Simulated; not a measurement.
In doubt: the elements are of a kind flagged for part-filled d or f shells, though by formal charges that shell is empty here, so the flag may not apply.

Consider VAg3O4 (I-42m).

```xyz
8
Lattice="-2.4897 2.4897 4.8636 2.4897 -2.4897 4.8636 2.4897 2.4897 -4.8636" Properties=species:S:1:pos:R:3 pbc="T T T"
V     0.0000    0.0000    0.0000
Ag    0.0000    0.0000    4.8636
Ag    2.4897    0.0000    2.4318
Ag    0.0000    2.4897    2.4318
O     1.4888   -1.4888    3.8737
O     1.0010    1.0010    0.9899
O    -1.4888    1.4888    3.8737
O     1.4888    1.4888    5.8534
```

Geometry: measured cell, ions relaxed with LDA. The runs that relaxed it are not among those shown.

Gaps computed with an electronic-structure code without a self-energy: LDA 0.38 eV, LDA+SOC 0.35 eV and HSE06 2.02 eV.

Q: Estimate the G0W0@LDA gap with 6×6×6 mesh, 315 empty bands, screening to 110 eV, hard PAW files.

About 1.36 eV: on its mesh the run moves the gap from 0.41 eV by +0.98 eV, and the mesh misses the edges by 0.03 eV. Among the scalar-relativistic levels given, HSE06 is nearest (+0.66 eV). Spin-orbit coupling is not in that value; its −0.03 eV at the LDA level would bring it to about 1.33 eV. Bands and cutoff are finite, so the gap is not at the basis limit. The miss can reach some tenths of an eV and take either sign; the mesh is an error of its own. The runs have no spin polarisation. For a closed low-spin shell that is the natural state; where a d or f shell is open it is a constraint, and the gap is then not the crystal's own. A d shell, filled or nearly so, lies near the gap. One-shot GW converges very slowly in bands there, not always from below, and on a semilocal start the gap tends to come out low; starts rich in exact exchange can overshoot instead. With d states at the gap, one-shot GW leans hard on its start. The many-body steps are scalar-relativistic: spin-orbit coupling is not in them.

Measured cost of this study's runs, whether or not they are used above (VAg3O4, 8 atoms), all on 1 × NVIDIA H100 80GB HBM3 (shared by up to 3 runs) with 4 threads of AMD EPYC 7R13 (Zen 3), shared host:

| run | level | k-mesh | cutoff | empty bands | screening cutoff | frequencies | wall time |
| --- | --- | --- | --- | --- | --- | --- | --- |
| SCF and bands | LDA | 6×6×6 | 420 eV | – | – | – | 5.6 s |
| G0W0 | LDA | 6×6×6 | 930 eV | 315 | 110 eV | contour deformation | 5.3 min |
| SCF and bands | HSE06 | 4×4×4 | 420 eV | – | – | – | 29 s |
| SCF and bands | LDA, spin-orbit | 6×6×6 | 420 eV | – | – | – | 8.3 s |

[Paths, hosts, dates, memory and timing lines, banners, echoed tables and standing remarks are left out of the program output.]

[Logs are printed without paths, hosts, clocks, repeated set-up lines and the standing remarks that a program may print on its own settings, such as how far it seeks lower states.]

[Runs of the session that timed out or met a known fault of the program may be left out.]

[Cells called generated may have been cut or substituted from an entry of the Crystallography Open Database or the Materials Project.]

[Hosts, paths, dates, database ids (printed as entryN), source tags and the programs' standing remarks are cut or masked in the printed files.]
